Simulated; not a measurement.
# LiLaW2O8 (P-1): relaxation for a chemical potential

Aim: the relaxed structure and energy per atom of LiLaW2O8 (P-1), a reference for formation energies.

Main program and level: unnamed code; plane-wave PAW DFT, PBEsol; relaxation of a reference phase for chemical potentials; PAW set soft_1.

**1. The structure**

The cell holds 24 atoms: 2 Li, 2 La, 4 W and 16 O. Its edges and angles: a = 7.275 Å, b = 7.498 Å, c = 7.626 Å, α = 113.7°, β = 115.7°, γ = 91.3°.

**2. Reference phase**

Lattice and positions are set free, within the symmetry that the program keeps.

Contents of pbesol/input.yaml:

```yaml
crystal:
  lattice:
    - [7.274507, 0.0, 0.0]
    - [-0.172977, 7.495588, 0.0]
    - [-3.301889, -3.145698, 6.112667]
  atoms:
    - { symbol: Li, position: [0.250305, 0.676858, 0.009966] }
    - { symbol: Li, position: [0.749695, 0.323142, 0.990034] }
    - { symbol: La, position: [0.185105, 0.287228, 0.461513] }
    - { symbol: La, position: [0.814895, 0.712772, 0.538487] }
    - { symbol: W, position: [0.261922, 0.292454, 0.028763] }
    - { symbol: W, position: [0.738078, 0.707546, 0.971237] }
    - { symbol: W, position: [0.645663, 0.102764, 0.282535] }
    - { symbol: W, position: [0.354337, 0.897236, 0.717465] }
    - { symbol: O, position: [0.184656, 0.365449, 0.809417] }
    - { symbol: O, position: [0.815344, 0.634551, 0.190583] }
    - { symbol: O, position: [0.445166, 0.534785, 0.248668] }
    - { symbol: O, position: [0.554834, 0.465215, 0.751332] }
    - { symbol: O, position: [0.860833, 0.009438, 0.198171] }
    - { symbol: O, position: [0.139167, 0.990562, 0.801829] }
    - { symbol: O, position: [0.705184, 0.011112, 0.480803] }
    - { symbol: O, position: [0.294816, 0.988888, 0.519197] }
    - { symbol: O, position: [0.179996, 0.642643, 0.563576] }
    - { symbol: O, position: [0.820004, 0.357357, 0.436424] }
    - { symbol: O, position: [0.481243, 0.827641, 0.009419] }
    - { symbol: O, position: [0.518757, 0.172359, 0.990581] }
    - { symbol: O, position: [0.042586, 0.302685, 0.088544] }
    - { symbol: O, position: [0.957414, 0.697315, 0.911456] }
    - { symbol: O, position: [0.384807, 0.170585, 0.255909] }
    - { symbol: O, position: [0.615193, 0.829415, 0.744091] }
basis:
  ecutwfc: 420
  xc_grid: 2
hamiltonian:
  xc: pbesol
  pseudopotentials: { kind: paw, paw: { folder: soft_1 }, xc_functional: pbe }
kpoints:
  mp_grid: { grid: [4, 4, 5] }
scf:
  occupations: { method: fermi_dirac, width: 0.01 }
  max_iter: 150
output:
  forces: true
  stress: true
relax:
  f_tol: 0.01
  max_steps: 60
  cell: {}
checkpoint:
  write: "../pbesol.run"
  compress: false
  write_wavefunctions: false
  write_every: 100000
```

The run is started by

```
$ dft run input.yaml --threads 8 --pin off --max-ram 15073MiB --backend cpu --events-out ev --progress --plain --runs-dir out
```

Numbers of over 12 decimals in the logs are rounded to 6 here.

The log of the run:

```text
[... repeated set-up lines and file paths are left out, and long positions are rounded to six places ...]
Engine: dft, aarch64-unknown-linux-gnu
Pseudopotentials: kind: paw
Pseudopotential: Li, paw, valence charge 3, recommended cutoff 420 eV (normal), soft_1/Li.paw
Pseudopotential: La, paw, valence charge 11, recommended cutoff 420 eV (normal), soft_1/La.paw
Pseudopotential: W, paw, valence charge 14, recommended cutoff 420 eV (normal), soft_1/W.paw
Pseudopotential: O, paw, valence charge 6, recommended cutoff 420 eV (normal), soft_1/O.paw
Functional definition: PBEsol
  exchange = pbesol_x
  correlation = pbesol_c
Crystal: 24 atoms, lattice volume = 333.304 Å³
Basis set: ecut = 420 eV, 6511 PW (Γ), exchange–correlation on 100×108×108 points (8 copies of the dense FFT grid, shifted against one another)
Bands: 114, of which v1, the nominal top of the filled ones, is band 90 counted from 1 (89 counted from 0)
Symmetry: 2 space group operations
Space group: P-1 (ITA 2), of the structure as read, at distance tolerance 6.9e-5 Å
k-points: 42 of 80
Non-local potential: Li, projectors of the file, l = 0: 3, l = 1: 2, l = 2: 1
Non-local potential: La, projectors of the file, l = 0: 3, l = 1: 2, l = 2: 2, l = 3: 3
Non-local potential: W, projectors of the file, l = 0: 3, l = 1: 2, l = 2: 2, l = 3: 1
Non-local potential: O, projectors of the file, l = 0: 2, l = 1: 2, l = 2: 1
PAW form: soft (Blöchl's): semilocal exchange-correlation on the pseudo side does not see the compensation charge
PAW frozen core: La, regenerated for the run's functional, and the local potential with it (the file was generated under x = pbe(κ = 0.804, μ = 0.219515), c = pbe(β = 0.066725))
PAW frozen core: W, regenerated for the run's functional, and the local potential with it (the file was generated under x = pbe(κ = 0.804, μ = 0.219515), c = pbe(β = 0.066725))
PAW frozen core: O, regenerated for the run's functional, and the local potential with it (the file was generated under x = pbe(κ = 0.804, μ = 0.219515), c = pbe(β = 0.066725))
PAW one-centre angular grid: Li, 110 points (default); XC on 64 Gauss nodes
PAW one-centre angular grid: La, 590 points (default); XC on 64 Gauss nodes
PAW one-centre angular grid: W, 590 points (default); XC on 64 Gauss nodes
PAW one-centre angular grid: O, 110 points (default); XC on 64 Gauss nodes
Initial density: superposition of atomic densities (chi_scale 0.1, normalization cell, long waves kept (reshape's long-wave potential 0.08 eV rms))
Initial wavefunctions: pseudopotential atomic-orbital guess
Functional: x = pbesol(κ = 0.804, μ = 0.123457), c = pbesol(β = 0.046)
SCF iter   1: F=—  HF=-62765.920995 eV  |F-HF|=—  |Δ(HF+E_count)|=         —  Δρ=9.23e-2  dr2=6.58e1  ethr=3.10e-3  ⟨swp⟩=6.0  Hψ=16942  notcnv=0  defer=13
preconditioner: auto → Resta (q_TF=auto, 2.462 Å⁻¹)  ε∞=7.4  [insulator: Δε(μ)=1.058 eV  Ē_g=9.523 eV  σ=0.010 eV  W_gap=1.00  n_scr=80 (ndim 8)  ℏωp=24.1 eV  f_vac=0.015  D(μ)=0.00/eV (n_scr^D=0)  ε∞_Penn≈7.4]
SCF iter   2: F=—  HF=-62754.424360 eV  |F-HF|=—  |Δ(HF+E_count)|=    1.15e1  Δρ=3.87e-2  dr2=4.15e0  ethr=3.10e-3  ⟨swp⟩=4.0  Hψ=9212  notcnv=0  defer=771
SCF iter   3: F=—  HF=-62753.773069 eV  |F-HF|=—  |Δ(HF+E_count)|=   6.51e-1  Δρ=1.88e-2  dr2=1.55e0  ethr=2.31e-3  ⟨swp⟩=4.6  Hψ=6377  notcnv=0  defer=773
SCF iter   4: F=—  HF=-62753.564213 eV  |F-HF|=—  |Δ(HF+E_count)|=   2.09e-1  Δρ=1.14e-2  dr2=5.54e-1  ethr=8.61e-4  ⟨swp⟩=3.1  Hψ=7825  notcnv=0  defer=770
SCF iter   5: F=—  HF=-62753.493883 eV  |F-HF|=—  |Δ(HF+E_count)|=   7.03e-2  Δρ=3.27e-3  dr2=5.83e-2  ethr=3.08e-4  ⟨swp⟩=3.3  Hψ=6461  notcnv=0  defer=769
SCF iter   6: F=—  HF=-62753.507944 eV  |F-HF|=—  |Δ(HF+E_count)|=   1.41e-2  Δρ=3.12e-3  dr2=3.83e-2  ethr=3.24e-5  ⟨swp⟩=3.4  Hψ=7210  notcnv=0  defer=769
SCF iter   7: F=—  HF=-62753.508604 eV  |F-HF|=—  |Δ(HF+E_count)|=   6.60e-4  Δρ=8.60e-4  dr2=3.34e-3  ethr=2.13e-5  ⟨swp⟩=3.1  Hψ=6348  notcnv=0  defer=769
SCF iter   8: F=—  HF=-62753.510326 eV  |F-HF|=—  |Δ(HF+E_count)|=   1.72e-3  Δρ=5.17e-4  dr2=1.12e-3  ethr=1.85e-6  ⟨swp⟩=2.4  Hψ=6359  notcnv=0  defer=768
SCF iter   9: F=—  HF=-62753.510855 eV  |F-HF|=—  |Δ(HF+E_count)|=   5.28e-4  Δρ=1.79e-4  dr2=1.50e-4  ethr=6.24e-7  ⟨swp⟩=2.0  Hψ=6434  notcnv=0  defer=768
SCF iter  10: F=—  HF=-62753.510940 eV  |F-HF|=—  |Δ(HF+E_count)|=   8.57e-5  Δρ=9.00e-5  dr2=3.28e-5  ethr=8.32e-8  ⟨swp⟩=2.0  Hψ=6482  notcnv=0  defer=768
SCF iter  11: F=—  HF=-62753.510801 eV  |F-HF|=—  |Δ(HF+E_count)|=   1.40e-4  Δρ=9.00e-5  dr2=2.59e-5  ethr=1.82e-8  ⟨swp⟩=2.0  Hψ=7721  notcnv=0  defer=768
SCF iter  12: F=—  HF=-62753.510800 eV  |F-HF|=—  |Δ(HF+E_count)|=   1.00e-6  Δρ=1.54e-5  dr2=1.20e-6  ethr=1.44e-8  ⟨swp⟩=2.0  Hψ=6109  notcnv=0  defer=768
SCF iter  13: F=—  HF=-62753.510801 eV  |F-HF|=—  |Δ(HF+E_count)|=   1.21e-6  Δρ=1.09e-5  dr2=4.11e-7  ethr=6.65e-10  ⟨swp⟩=2.0  Hψ=7006  notcnv=0  defer=768
SCF iter  14: F=—  HF=-62753.510801 eV  |F-HF|=—  |Δ(HF+E_count)|=   8.30e-8  Δρ=6.14e-6  dr2=1.23e-7  ethr=2.28e-10  ⟨swp⟩=2.0  Hψ=6962  notcnv=0  defer=768
SCF iter  15: F=-62753.510801 eV  HF=-62753.510801 eV  |F-HF|=7.42e-9  |Δ(HF+E_count)|=   9.63e-9  Δρ=2.49e-6  dr2=2.31e-8  ethr=5.56e-11  ⟨swp⟩=4.0  Hψ=14120  notcnv=0
SCF 1 converged in 15 iterations: F = -62753.510801 eV  dr2 = 2.31e-8
  greatest PAW one-centre occupation: 1.000 electrons in one spin orbital (limit 2), on the Li atom at site 1 (counted from 0), in its partial waves of l = 0
relax step   1: F+E_penalty+E_count = -62753.51080100 eV  Δ(F+E_penalty+E_count) = +0.000e0 eV  max|allowed force component| = 1.393e0 eV/Å  Δτ_max = 0.0000 Å  P = -9.657 GPa  Ω = 333.304 Å³  (15 SCF iters, dr2 threshold 1.00e-7 eV, accepted)
[... the SCF cycles and remarks between the steps are left out from here to the last step ...]
relax step   2: F+E_penalty+E_count = -62753.98619452 eV  Δ(F+E_penalty+E_count) = -4.754e-1 eV  max|allowed force component| = 4.483e-1 eV/Å  Δτ_max = 0.0517 Å  P = +3.598 GPa  Ω = 309.229 Å³  energy of the carried Pulay correction = +5.790e-2 eV  (10 SCF iters, dr2 threshold 2.40e-6 eV, accepted)
relax step   3: F+E_penalty+E_count = -62754.12905861 eV  Δ(F+E_penalty+E_count) = -1.429e-1 eV  max|allowed force component| = 1.546e-1 eV/Å  Δτ_max = 0.0514 Å  P = -0.214 GPa  Ω = 319.021 Å³  energy of the carried Pulay correction = +3.383e-2 eV  (9 SCF iters, dr2 threshold 2.40e-6 eV, accepted)
[...]
relax step  10: F+E_penalty+E_count = -62754.15240384 eV  Δ(F+E_penalty+E_count) = -1.572e-4 eV  max|allowed force component| = 2.843e-2 eV/Å  Δτ_max = 0.0068 Å  P = +0.012 GPa  Ω = 318.394 Å³  energy of the carried Pulay correction = +3.535e-2 eV  (7 SCF iters, dr2 threshold 1.01e-7 eV, accepted)
relax step  11: F+E_penalty+E_count = -62754.15241983 eV  Δ(F+E_penalty+E_count) = -1.599e-5 eV  max|allowed force component| = 1.172e-2 eV/Å  Δτ_max = 0.0031 Å  P = -0.006 GPa  Ω = 318.428 Å³  energy of the carried Pulay correction = +3.527e-2 eV  (6 SCF iters, dr2 threshold 5.05e-8 eV, accepted)
relax step  12: F+E_penalty+E_count = -62754.15250582 eV  Δ(F+E_penalty+E_count) = -8.599e-5 eV  max|allowed force component| = 5.508e-3 eV/Å  Δτ_max = 0.0028 Å  P = +0.006 GPa  Ω = 318.412 Å³  energy of the carried Pulay correction = +3.531e-2 eV  (7 SCF iters, dr2 threshold 8.59e-9 eV, accepted)
relax step  13: F+E_penalty+E_count = -62754.12575422 eV  Δ(F+E_penalty+E_count) = +2.675e-2 eV  max|allowed force component| = 4.910e-3 eV/Å  Δτ_max = 0.0000 Å  P = -0.160 GPa  Ω = 318.412 Å³  stress off target by 2.03e-1 GPa  SCF on the basis re-selected at this cell (its energy is not comparable with the rows above)  (8 SCF iters)
relax step  14: F+E_penalty+E_count = -62754.12781176 eV  Δ(F+E_penalty+E_count) = -2.058e-3 eV  max|allowed force component| = 1.005e-2 eV/Å  Δτ_max = 0.0036 Å  P = +0.088 GPa  Ω = 317.624 Å³  energy of the carried Pulay correction = +1.894e-3 eV  (8 SCF iters, dr2 threshold 1.03e-7 eV, accepted)
relax step  15: F+E_penalty+E_count = -62754.12734827 eV  Δ(F+E_penalty+E_count) = +4.635e-4 eV  max|allowed force component| = 5.556e-3 eV/Å  Δτ_max = 0.0014 Å  P = +0.006 GPa  Ω = 317.867 Å³  energy of the carried Pulay correction = +1.310e-3 eV  (7 SCF iters, dr2 threshold 3.51e-8 eV, accepted)
iter 1 solved again at ethr=9.42e-8 eV; its pass at ethr=3.10e-3 eV (dr2=1.70e-4 eV) is discarded
SCF iter   1: F=—  HF=-62754.126309 eV  |F-HF|=—  |Δ(HF+E_count)|=         —  Δρ=1.21e-5  dr2=9.15e-8  ethr=9.42e-8  ⟨swp⟩=4.0  Hψ=35114  notcnv=0
SCF iter   2: F=—  HF=-62754.126077 eV  |F-HF|=—  |Δ(HF+E_count)|=   2.32e-4  Δρ=5.60e-6  dr2=2.45e-8  ethr=5.08e-11  ⟨swp⟩=2.1  Hψ=8573  notcnv=0
SCF iter   3: F=—  HF=-62754.126077 eV  |F-HF|=—  |Δ(HF+E_count)|=   1.99e-8  Δρ=2.75e-6  dr2=5.24e-9  ethr=1.36e-11  ⟨swp⟩=2.0  Hψ=6344  notcnv=0
SCF iter   4: F=—  HF=-62754.126077 eV  |F-HF|=—  |Δ(HF+E_count)|=   7.71e-9  Δρ=5.63e-7  dr2=1.14e-9  ethr=2.91e-12  ⟨swp⟩=2.0  Hψ=7523  notcnv=0
SCF iter   5: F=—  HF=-62754.126077 eV  |F-HF|=—  |Δ(HF+E_count)|=  3.20e-10  Δρ=2.30e-7  dr2=2.83e-10  ethr=1.00e-12  ⟨swp⟩=2.0  Hψ=6300  notcnv=0
SCF iter   6: F=-62754.126077 eV  HF=-62754.126077 eV  |F-HF|=7.28e-11  |Δ(HF+E_count)|=  2.62e-10  Δρ=1.12e-7  dr2=8.96e-11  ethr=1.00e-12  ⟨swp⟩=4.0  Hψ=13839  notcnv=0
SCF 16 converged in 6 iterations: F = -62754.126077 eV  dr2 = 8.96e-11
relax step  16: F+E_penalty+E_count = -62754.12607726 eV  Δ(F+E_penalty+E_count) = +1.271e-3 eV  max|allowed force component| = 5.571e-3 eV/Å  Δτ_max = 0.0000 Å  P = +0.002 GPa  Ω = 317.867 Å³  stress off target by 7.98e-3 GPa  SCF on the basis re-selected at this cell (its energy is not comparable with the rows above)  (6 SCF iters)
basis re-selected at this cell: Δ(F+E_penalty+E_count) = +1.271e-3 eV, ΔP = -0.004 GPa vs the last step (what re-selecting the basis moved, of the pressure what is left beyond the Pulay correction that the steps carried, after the strain that the cell walked [...]
SCF converged after 6 iterations
Free energy (F): -62754.126077 eV
Harris-Foulkes:  -62754.126077 eV  (|F-HF|=7.28e-11)
Internal energy: -62754.126077 eV  (E = F + TS)
E sigma→0 (E₀):  -62754.126077 eV
Fermi energy:    8.408359 eV
--- Per-component energies (eV) ---
  E_band       = -1493.195504
  E_kinetic    = 4758.087776
  E_local      = -13109.129875  (includes V_loc(G=0)·N_el)
  E_nonlocal   = 891.896966
  E_hartree    = 5085.458652
  E_xc         = -2487.359460
  E_vxc        = -2675.606649  (∫ρ·V_xc dr)
  E_paw        = -47016.722313  (= ΣΔE_a)
  E_vpaw       = -1529.374767  (= ΣTr[D̂ρ^β])
  E_aug_tail   = 0.013405  (compensation charges beyond the density's cutoff)
  E_ewald      = -10878.161338
  E_core_change = 1.790110  (= ΣΔE_core)
  E_smearing   = -0.000000  (= −TS)
  E_closure    = 0.000000  (closes the sum)
  Σ components = -62754.126077   (vs F -62754.126077, Δ=0.00e0)
--- Forces (eV/Å), atoms counted from 1 ---
  atom   1  Li    -0.00026749    -0.00018305     0.00112150
  atom   2  Li     0.00026749     0.00018305    -0.00112150
  atom   3  La     0.00036850     0.00067080     0.00101826
  atom   4  La    -0.00036850    -0.00067080    -0.00101826
  atom   5  W      0.00267613     0.00199656    -0.00124884
  atom   6  W     -0.00267613    -0.00199656     0.00124884
  atom   7  W      0.00000546    -0.00557121     0.00158661
  atom   8  W     -0.00000546     0.00557121    -0.00158661
  atom   9  O      0.00078618    -0.00020392    -0.00066965
  atom  10  O     -0.00078618     0.00020392     0.00066965
  atom  11  O     -0.00011092     0.00088685     0.00055601
  atom  12  O      0.00011092    -0.00088685    -0.00055601
  atom  13  O     -0.00020137    -0.00075033    -0.00007171
  atom  14  O      0.00020137     0.00075033     0.00007171
  atom  15  O      0.00033066     0.00199713    -0.00067404
  atom  16  O     -0.00033066    -0.00199713     0.00067404
  atom  17  O     -0.00013990    -0.00314125    -0.00298681
  atom  18  O      0.00013990     0.00314125     0.00298681
  atom  19  O      0.00167875     0.00056422     0.00180800
  atom  20  O     -0.00167875    -0.00056422    -0.00180800
  atom  21  O     -0.00387952     0.00020342     0.00082414
  atom  22  O      0.00387952    -0.00020342    -0.00082414
  atom  23  O     -0.00079832    -0.00087566    -0.00080343
  atom  24  O      0.00079832     0.00087566     0.00080343
  max |Σ_I F_I| component: 0.00e0 eV/Å
--- Stress (GPa, compression-positive) ---
        0.004898      -0.004013       0.000499
       -0.003986       0.002579      -0.000842
        0.000518      -0.000830      -0.002701
  P = ⅓ Tr σ = 0.0016 GPa (0.016 kbar)
--- Relaxed structure (14 steps of the walk, 14 accepted, 2 SCFs on fresh bases) ---
  F+E_penalty+E_count = -62754.12607726 eV   max|allowed force component| = 5.571e-3 eV/Å   (the final SCF, on the basis selected at the relaxed cell)
  cell:  # Å, volume = 317.8670 Å³
    - [7.112556, 0.020556, -0.00952956]
    - [-0.147946, 7.381876, -0.022693]
    - [-3.245276, -3.126203, 6.067809]
  atoms:
    - { symbol: Li, position: [0.253383, 0.668696, -0.003703] }
    - { symbol: Li, position: [0.746617, 0.331304, 1.003703] }
    - { symbol: La, position: [0.182030, 0.286727, 0.457948] }
    - { symbol: La, position: [0.817970, 0.713273, 0.542052] }
    - { symbol: W, position: [0.257790, 0.293424, 0.026940] }
    - { symbol: W, position: [0.742210, 0.706576, 0.973060] }
    - { symbol: W, position: [0.644016, 0.099059, 0.281494] }
    - { symbol: W, position: [0.355984, 0.900941, 0.718506] }
    - { symbol: O, position: [0.181251, 0.364026, 0.809302] }
    - { symbol: O, position: [0.818749, 0.635974, 0.190698] }
    - { symbol: O, position: [0.446327, 0.530793, 0.246761] }
    - { symbol: O, position: [0.553673, 0.469207, 0.753239] }
    - { symbol: O, position: [0.860093, 0.007202, 0.192149] }
    - { symbol: O, position: [0.139907, 0.992798, 0.807851] }
    - { symbol: O, position: [0.707434, 0.008909, 0.477774] }
    - { symbol: O, position: [0.292566, 0.991091, 0.522226] }
    - { symbol: O, position: [0.179866, 0.647734, 0.569972] }
    - { symbol: O, position: [0.820134, 0.352266, 0.430028] }
    - { symbol: O, position: [0.483382, 0.827796, 0.010479] }
    - { symbol: O, position: [0.516618, 0.172204, 0.989521] }
    - { symbol: O, position: [0.040936, 0.305494, 0.090410] }
    - { symbol: O, position: [0.959064, 0.694506, 0.909590] }
    - { symbol: O, position: [0.386077, 0.169793, 0.256027] }
    - { symbol: O, position: [0.613923, 0.830207, 0.743973] }
```

Elapsed: 4.3 min, on 8 threads of Arm Neoverse V1, shared host; peak memory 2.6 GiB; 33 min of CPU time.

Relaxation path:

```csv
step,energy less that of the first step (eV),largest force component (eV/Å),pressure (GPa),volume (Å³)
1,0.0000,1.3931,-9.66,333.30
2,-0.4754,0.4483,3.60,309.23
3,-0.6183,0.1546,-0.21,319.02
4,-0.6296,0.1216,-0.21,318.26
5,-0.6380,0.0946,0.04,317.53
6,-0.6404,0.0711,0.06,317.65
7,-0.6411,0.0448,0.03,317.92
8,-0.6414,0.0258,0.00,318.26
9,-0.6414,0.0402,-0.02,318.39
10,-0.6416,0.0284,0.01,318.39
11,-0.6416,0.0117,-0.01,318.43
12,-0.6417,0.0055,0.01,318.41
13,-0.6150,0.0049,-0.16,318.41
14,-0.6170,0.0100,0.09,317.62
15,-0.6165,0.0056,0.01,317.87
16*,-0.6153,0.0056,0.00,317.87
```

Relaxation steps marked * repeat the geometry before them on a plane-wave basis chosen anew for their cell, so energy and pressure can jump there. The log counts 2 steps on a newly chosen plane-wave basis, not all of them marked here; energy and pressure can jump at such steps.

Forces are held to the 2 operations that the run works with; a distortion that breaks them can't arise in this run.

| cell as run | before | after | change |
| --- | --- | --- | --- |
| a (Å) | 7.275 | 7.113 | -2.2 % |
| b (Å) | 7.498 | 7.383 | -1.5 % |
| c (Å) | 7.626 | 7.558 | -0.9 % |
| α (°) | 113.73 | 114.04 | +0.3 % |
| β (°) | 115.66 | 115.57 | -0.1 % |
| γ (°) | 91.32 | 90.98 | -0.4 % |
| volume (Å³/atom) | 13.89 | 13.24 | -4.6 % |

The atoms that moved most (Å, as changes of fractional coordinates times the final cell):

```csv
atom,dx,dy,dz,length
Li2,-0.067,0.017,0.083,0.108
Li1,0.067,-0.017,-0.083,0.108
O17,-0.022,0.018,0.039,0.048
O18,0.022,-0.018,-0.039,0.048
O14,-0.015,-0.002,0.036,0.039
O13,0.015,0.002,-0.036,0.039
O16,-0.026,0.007,0.018,0.033
O15,0.026,-0.007,-0.018,0.033
```

Final coordinates:

```xyz
24
Lattice="7.1126 0.0206 -0.0095 -0.1479 7.3819 -0.0227 -3.2453 -3.1262 6.0678" Properties=species:S:1:pos:R:3 pbc="T T T"
Li    1.7153    4.9530   -0.0401
Li    2.0040   -0.6768    6.0756
La   -0.2339    0.6887    2.7705
La    3.9532    3.5875    3.2651
W     1.7027    2.0871    0.1543
W     2.0166    2.1891    5.8812
W     3.6524   -0.1355    1.6997
W     0.0669    4.4118    4.3359
O    -1.3911    0.1609    4.9007
O     5.1104    4.1154    1.1349
O     2.2952    3.1560    1.4810
O     1.4241    1.1202    4.5546
O     5.4928   -0.5299    1.1576
O    -1.7735    4.8061    4.8780
O     3.4798   -1.4133    2.8921
O     0.2395    5.6895    3.1435
O    -0.6662    3.0033    3.4421
O     4.3856    1.2729    2.5935
O     3.2816    6.0879    0.0402
O     0.4377   -1.8116    5.9954
O    -0.0474    1.9733    0.5413
O     3.7668    2.3029    5.4943
O     1.8900    0.4609    1.5460
O     1.8293    3.8153    4.4896
```

This step gave:

```
energy per atom on the program's zero : -2614.7553 eV
```

The relaxation ends with a largest force component of 0.0056 eV/Å and a pressure of 0.00 GPa.

**3. Summary of results**

| Item | Value |
| --- | --- |
| formation energy from Li (bcc), La (dhcp), W (bcc) and O (O2 molecule) | -2.592 eV/atom |
| volume per atom, start and end | 13.89 and 13.24 Å³ |
| cell vectors at the end, lengths | 7.113, 7.383, 7.558 Å |

What this shows: The cell shrank by 4.6 % in volume. First to last step the energy falls by 0.615 eV, across changes of basis; the largest move, 0.11 Å, is that of Li2 and 1 other atom alike. The energy per atom is on the program's own zero and has a meaning only in differences between runs alike.

[Logs are printed without paths, hosts, clocks, repeated set-up lines and the standing remarks that a program may print on its own settings, such as how far it seeks lower states.]

[Elemental Th, Pa, Ac and Ra were run at their measured lattice, without relaxation.]

[Hosts, paths, dates, database ids (printed as entryN), source tags and the programs' standing remarks are cut or masked in the printed files.]
